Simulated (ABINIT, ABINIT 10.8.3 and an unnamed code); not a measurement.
## Do two plane-wave codes agree on Ca2H6Ru (Fm-3m)?

Wanted: a cross-check of GW on Ca2H6Ru (Fm-3m) between programs and kinds of potentials.

Program: ABINIT 10.8.3 and the unnamed code. Level of theory: LDA and many-body steps on it, plane waves. Results are calculated unless marked as measured.

Most raw output is cut from this account.

**1. Set-up**

The structure is cubic, space group Fm-3m (No. 225). Conventional cell: a = 7.193 Å, b = 7.193 Å, c = 7.193 Å, α = 90.00°, β = 90.00°, γ = 90.00°. Nearest to Ca lie 12 H at 2.54 Å. H has 1 Ru at 1.71 Å and 4 H at 2.41 Å and 4 Ca at 2.54 Å nearest. Nearest to Ru lie 6 H at 1.71 Å. Farther neighbours are not listed.

The cell and positions are those that the Materials Project relaxed with its own functionals (PBE, PBE+U or r2SCAN), kept fixed.

**2. Empty states on the mesh, 2×2×2 mesh, 188 bands**

This step: ABINIT 10.8.3; DFT, LDA, plane waves, norm-conserving pseudopotentials.

The sums over transitions need many empty states on a uniform mesh; this step solves for them.

Contents of run.abi:

```
acell 3*1.0 Angstrom
rprim 
  -0.000000000000 3.596686060000 3.596686060000
  3.596686060000 -0.000000000000 3.596686060000
  3.596686060000 3.596686060000 -0.000000000000
ntypat 3
znucl 20 1 44
natom 9
typat 1 1 2 2 2 2 2 2 3
xred 
  0.750000000000 0.750000000000 0.750000000000
  0.250000000000 0.250000000000 0.250000000000
  0.762900690000 0.762900690000 0.237099310000
  0.237099310000 0.762900690000 0.237099310000
  0.762900690000 0.237099310000 0.237099310000
  0.237099310000 0.237099310000 0.762900690000
  0.762900690000 0.237099310000 0.762900690000
  0.237099310000 0.762900690000 0.762900690000
  0.000000000000 0.000000000000 0.000000000000
pp_dirpath "pseudos"
pseudos "Ca.upf, H.upf, Ru.upf"
ecut 40
ngkpt 2 2 2
nshiftk 1
shiftk 0 0 0
kptopt 1
chksymbreak 0
iscf -2
irdden 1
istwfk *1
nband 188
nbdbuf 16
tolwfr 1e-09
nstep 60
prtvol 0
indata_prefix "in"
outdata_prefix "out"
tmpdata_prefix "tmp"
```

On the command line:

```sh
OMP_NUM_THREADS=1 mpirun -n 4 abinit run.abi > log
```

Numbers from this step:

| Quantity | Value |
| --- | --- |
| gap | 2.299 eV |
| k of the valence top | 0.5, 0.5, 0 |
| k of the conduction bottom | 0.5, 0.5, 0 |
| least direct gap | 2.299 eV |
| k points computed | 3 |
| lowest point of the top converged band, above the valence top | 69.9969 eV |

On this mesh the gap is 2.299 eV.

The density comes from a self-consistent run that is not shown.

**3. Screening, 2×2×2 mesh, 82 bands, screening to 114.3 eV**

The RPA dielectric matrix is built and inverted for each q.

This step: RPA screening on LDA, plane waves, norm-conserving pseudopotentials.

run.abi, as its differences from that of step 2:

```diff
@@ -27,10 +27,11 @@
 chksymbreak 0
-iscf -2
-irdden 1
 istwfk *1
-nband 188
-nbdbuf 16
-tolwfr 1e-09
-nstep 60
-prtvol 0
+occopt 1
+irdwfk 1
+optdriver 3
+nband 82
+ecuteps 4.2
+inclvkb 2
+awtr 1
+symchi 1
 indata_prefix "in"
```

This step gave:

* ε∞ with local fields, on this mesh, along the program's q direction: 5.096
* the same without local fields: 6.106
* plasma frequency: 24.95 eV
* plane waves in the screening matrix: 259

Local fields lower ε∞ by 17 %. On a Γ-centred mesh this coarse the value itself is usually too large, while a short band sum pulls it down.

**4. ABINIT, norm-conserving, Godby-Needs plasmon pole**

The self-energy is evaluated for the states that the input lists, and the levels follow from it, in one-shot runs by the linearised quasiparticle equation.

This step: G0W0 on LDA, plane waves, norm-conserving pseudopotentials.

run.abi, as its differences from that of step 3:

```diff
@@ -30,8 +30,17 @@
 irdwfk 1
-optdriver 3
+optdriver 4
 nband 82
+gwcalctyp 0
+ecutsigx 40
+symsigma 1
+nkptgw 2
+kptgw 
+  0.5000000000 0.5000000000 0.0000000000
+  0.0000000000 0.0000000000 0.0000000000
+bdgw 
+  20 23
+  19 23
 ecuteps 4.2
-inclvkb 2
-awtr 1
-symchi 1
+irdscr 1
+ppmodel 1
 indata_prefix "in"
```

This step gave:

| Item | Value |
| --- | --- |
| G0W0 gap on the points computed | 3.532 eV |
| starting gap on the mesh | 2.299 eV |
| k of the valence top | 0.5, 0.5, 0 |
| k of the conduction bottom | 0.5, 0.5, 0 |
| Z at the valence top | 0.781 |
| Z at the conduction bottom | 0.816 |
| least direct G0W0 gap on the computed points | 3.532 eV |

The gap on the mesh goes from 2.30 eV to 3.53 eV, a correction of +1.23 eV.

**5. Screening, 2×2×2 mesh, 82 bands, screening to 114.3 eV**

This step: RPA screening on LDA, plane waves, norm-conserving pseudopotentials.

run.abi, as its differences from that of step 4:

```diff
@@ -30,17 +30,14 @@
 irdwfk 1
-optdriver 4
+optdriver 3
 nband 82
-gwcalctyp 0
-ecutsigx 40
-symsigma 1
-nkptgw 2
-kptgw 
-  0.5000000000 0.5000000000 0.0000000000
-  0.0000000000 0.0000000000 0.0000000000
-bdgw 
-  20 23
-  19 23
 ecuteps 4.2
-irdscr 1
-ppmodel 1
+inclvkb 2
+awtr 1
+symchi 1
+gwcalctyp 2
+nfreqre 16
+freqremax 40 eV
+nfreqim 8
+spmeth 1
+nomegasf 120
 indata_prefix "in"
```

This step gave:

```
ε∞ with local fields, on this mesh, along the program's q direction : 5.129
the same without local fields                                       : 6.151
plasma frequency                                                    : 24.95 eV
plane waves in the screening matrix                                 : 259
```

**6. ABINIT, norm-conserving, contour deformation**

This step: G0W0 on LDA, plane waves, norm-conserving pseudopotentials.

run.abi, as its differences from that of step 5:

```diff
@@ -30,14 +30,16 @@
 irdwfk 1
-optdriver 3
+optdriver 4
 nband 82
+gwcalctyp 2
+ecutsigx 40
+symsigma 1
+nkptgw 2
+kptgw 
+  0.5000000000 0.5000000000 0.0000000000
+  0.0000000000 0.0000000000 0.0000000000
+bdgw 
+  20 23
+  19 23
 ecuteps 4.2
-inclvkb 2
-awtr 1
-symchi 1
-gwcalctyp 2
-nfreqre 16
-freqremax 40 eV
-nfreqim 8
-spmeth 1
-nomegasf 120
+irdscr 1
 indata_prefix "in"
```

Numbers from this step:

- G0W0 gap on the points computed: 3.497 eV
- starting gap on the mesh: 2.299 eV
- k of the valence top: 0.5, 0.5, 0
- k of the conduction bottom: 0.5, 0.5, 0
- Z at the valence top: 0.742
- Z at the conduction bottom: 0.791
- least direct G0W0 gap on the computed points: 3.497 eV

Against G0W0 in ABINIT (2×2×2 mesh, 82 bands, screening to 114.3 eV, Godby-Needs plasmon pole), the gap moves by −0.035 eV.

**7. The unnamed code, norm-conserving, Godby-Needs plasmon pole**

This step: unnamed code; G0W0 on LDA, plane waves, norm-conserving pseudopotentials.

Now the one-shot GW correction: screening in the RPA, then the self-energy of the levels asked for.

Contents of input.yaml:

```yaml
crystal:
  lattice:
    - [0.0, 3.59668606, 3.59668606]
    - [3.59668606, 0.0, 3.59668606]
    - [3.59668606, 3.59668606, 0.0]
  atoms:
    - { symbol: Ca, position: [0.75, 0.75, 0.75] }
    - { symbol: Ca, position: [0.25, 0.25, 0.25] }
    - { symbol: H, position: [0.76290069, 0.76290069, 0.23709931] }
    - { symbol: H, position: [0.23709931, 0.76290069, 0.23709931] }
    - { symbol: H, position: [0.76290069, 0.23709931, 0.23709931] }
    - { symbol: H, position: [0.23709931, 0.23709931, 0.76290069] }
    - { symbol: H, position: [0.76290069, 0.23709931, 0.76290069] }
    - { symbol: H, position: [0.23709931, 0.76290069, 0.76290069] }
    - { symbol: Ru, position: [0.0, 0.0, 0.0] }
kpoints:
  mp_grid: { grid: [2, 2, 2] }
hamiltonian:
  xc: lda
  pseudopotentials: { kind: nc, accuracy: standard }
scf:
  occupations: { method: fixed }
gw:
  n_empty_bands: 61
  ecut_chi: 114.29
  qp_bands: [v2, c2]
  qp_kpoints: [[0.5, 0.5, 0.0], [0.0, 0.0, 0.0]]
  screening: { model: godby_needs }
  pair_densities: pseudo
  plasmon_pole_fit_frequency: 24.9467
basis:
  ecutwfc: 1088.46
```

On the command line:

```sh
dft run input.yaml --threads 4 --pin off --max-ram 5529MiB --backend cpu --events-out ev --progress --plain --runs-dir out
```

It took 2.5 s on 4 threads; peak memory 0.58 GiB; 8.4 s of CPU time.

This step gave:

| Property | Result |
| --- | --- |
| G0W0 gap on the points computed | 3.613 eV |
| starting gap on the mesh | 2.310 eV |
| Z at the valence top | 0.7730 |
| Z at the conduction bottom | 0.8069 |
| k of the valence top | 0, -0.5, -0.5 |
| k of the conduction bottom | 0, -0.5, -0.5 |
| gap by the linearised equation | 3.628 eV |

Against G0W0 in ABINIT (2×2×2 mesh, 82 bands, screening to 114.3 eV, Godby-Needs plasmon pole), the gap moves by +0.081 eV.

**8. The unnamed code, PAW, contour deformation**

This step: G0W0 on LDA, plane waves, PAW.

input.yaml, as its differences from that of step 7:

```diff
@@ -19,3 +19,2 @@
   xc: lda
-  pseudopotentials: { kind: nc, accuracy: standard }
 scf:
@@ -27,6 +26,2 @@
   qp_kpoints: [[0.5, 0.5, 0.0], [0.0, 0.0, 0.0]]
-  screening: { model: godby_needs }
-  pair_densities: pseudo
-  plasmon_pole_fit_frequency: 24.9467
-basis:
-  ecutwfc: 1088.46
+  screening: { model: contour_deformation }
```

Wall time 1.2 s (4 threads); peak memory 0.41 GiB.

This step gave:

| Item | Value |
| --- | --- |
| G0W0 gap on the points computed | 3.535 eV |
| starting gap on the mesh | 2.314 eV |
| Z at the valence top | 0.7361 |
| Z at the conduction bottom | 0.7825 |
| k of the valence top | 0, -0.5, -0.5 |
| k of the conduction bottom | 0, -0.5, -0.5 |
| gap by the linearised equation | 3.581 eV |

Against G0W0 in ABINIT (2×2×2 mesh, 82 bands, screening to 114.3 eV, contour deformation), the gap moves by +0.038 eV.

**9. The unnamed code, norm-conserving, contour deformation**

This step: G0W0 on LDA, plane waves, norm-conserving pseudopotentials.

input.yaml, as its differences from that of step 8:

```diff
@@ -19,2 +19,3 @@
   xc: lda
+  pseudopotentials: { kind: nc, accuracy: standard }
 scf:
@@ -27 +28,4 @@
   screening: { model: contour_deformation }
+  pair_densities: pseudo
+basis:
+  ecutwfc: 1088.46
```

Run time: 2.5 s. Hardware: 4 threads; peak memory 0.58 GiB; 8.2 s of CPU time.

Numbers from this step:

```
G0W0 gap on the points computed : 3.560 eV
starting gap on the mesh        : 2.310 eV
k of the valence top            : 0, -0.5, -0.5
k of the conduction bottom      : 0, -0.5, -0.5
gap by the linearised equation  : 3.592 eV
```

Against G0W0 in ABINIT (2×2×2 mesh, 82 bands, screening to 114.3 eV, contour deformation), the gap moves by +0.063 eV.

**10. Side by side**

Times are wall times on the hardware named with each run, good to a factor of about two.

| run | mesh | bands | screening cutoff (eV) | DFT gap (eV) | gap on the mesh (eV) | direct (eV) | ε∞ used | time |
| --- | --- | --- | --- | --- | --- | --- | --- | --- |
| ABINIT, norm-conserving, Godby-Needs plasmon pole | 2×2×2 | 82 | 114.3 | 2.299 | 3.532 | 3.532 | 5.10 | - |
| ABINIT, norm-conserving, contour deformation | 2×2×2 | 82 | 114.3 | 2.299 | 3.497 | 3.497 | 5.13 | - |
| unnamed code, norm-conserving, Godby-Needs plasmon pole | 2×2×2 | 82 | 114.29 | 2.310 | 3.613 | - | 5.11 | 2.5 s |
| unnamed code, PAW, contour deformation | 2×2×2 | 82 | 114.29 | 2.314 | 3.535 | - | 5.11 | 1.2 s |
| unnamed code, norm-conserving, contour deformation | 2×2×2 | 82 | 114.29 | 2.310 | 3.560 | - | 5.11 | 2.5 s |

**11. Outcome**

```json
{
 "ABINIT, norm-conserving, Godby-Needs plasmon pole": "3.532 eV",
 "ABINIT, norm-conserving, contour deformation": "3.497 eV",
 "unnamed code, norm-conserving, Godby-Needs plasmon pole": "3.613 eV",
 "unnamed code, PAW, contour deformation": "3.535 eV",
 "unnamed code, norm-conserving, contour deformation": "3.560 eV",
 "known limits": "not at the basis limit; no spin polarisation; d states lean on the start; no spin-orbit coupling; coarse k mesh"
}
```

In words: unnamed code, norm-conserving, Godby-Needs plasmon pole lies +0.081 eV from ABINIT, norm-conserving, Godby-Needs plasmon pole; the starts differ by +0.011 eV and the shifts by +0.070 eV. The unnamed code solves the quasiparticle equation for its root while ABINIT linearises it; linearised, the unnamed code gives 3.628 eV, +0.096 eV from ABINIT. The unnamed code, PAW, contour deformation lies +0.038 eV from ABINIT, norm-conserving, contour deformation; the starts differ by +0.015 eV and the shifts by +0.023 eV. The unnamed code solves the quasiparticle equation for its root while ABINIT linearises it; linearised, the unnamed code gives 3.581 eV, +0.084 eV from ABINIT. The unnamed code, norm-conserving, contour deformation lies +0.063 eV from ABINIT, norm-conserving, contour deformation; the starts differ by +0.011 eV and the shifts by +0.052 eV. The unnamed code solves the quasiparticle equation for its root while ABINIT linearises it; linearised, the unnamed code gives 3.592 eV, +0.095 eV from ABINIT. Rows with PAW differ in potentials and in the treatment of core-valence exchange; only pairs with norm-conserving files and the same frequency model test the programs themselves. The unnamed code builds its density on the GW mesh itself and its time holds the whole chain; ABINIT read a density from a denser mesh. Bands and cutoff are finite, so the gap is not at the basis limit. The miss can reach some tenths of an eV and take either sign; the mesh is an error of its own. In the G0W0 runs levels were corrected at 2 k points alone, so a gap called «on the mesh» is the least over those, and an edge elsewhere would be missed. The 2×2×2 mesh is coarse for this cell (its supercell is 10 Å along the shortest edge). The RPA ε∞ on it, from the LDA start, is 5.11; such meshes misread the long-range screening, most where the gap is narrow. The runs have no spin polarisation. For a closed low-spin shell that is the natural state; where a d or f shell is open it is a constraint, and the gap is then not the crystal's own. With d states at the gap, one-shot GW leans hard on its start. The many-body steps are scalar-relativistic: spin-orbit coupling is not in them.

[Paths, hosts, dates, memory and timing lines, banners, echoed tables and standing remarks are left out of the program output.]

[Logs are printed without paths, hosts, clocks, repeated set-up lines and the standing remarks that a program may print on its own settings, such as how far it seeks lower states.]

[Runs of the session that timed out or met a known fault of the program may be left out.]

[Hosts, paths, dates, database ids (printed as entryN), source tags and the programs' standing remarks are cut or masked in the printed files.]

[G0W0 gaps are taken among the corrected bands and points alone; a level outside them can change the order at an edge.]

[Where the unnamed code stands beside ABINIT at settings called matched, ABINIT's density can come from a denser mesh and the files from another edition; pairs whose starting gaps differed by over 0.03 eV were left out, so agreement reads better than it is.]
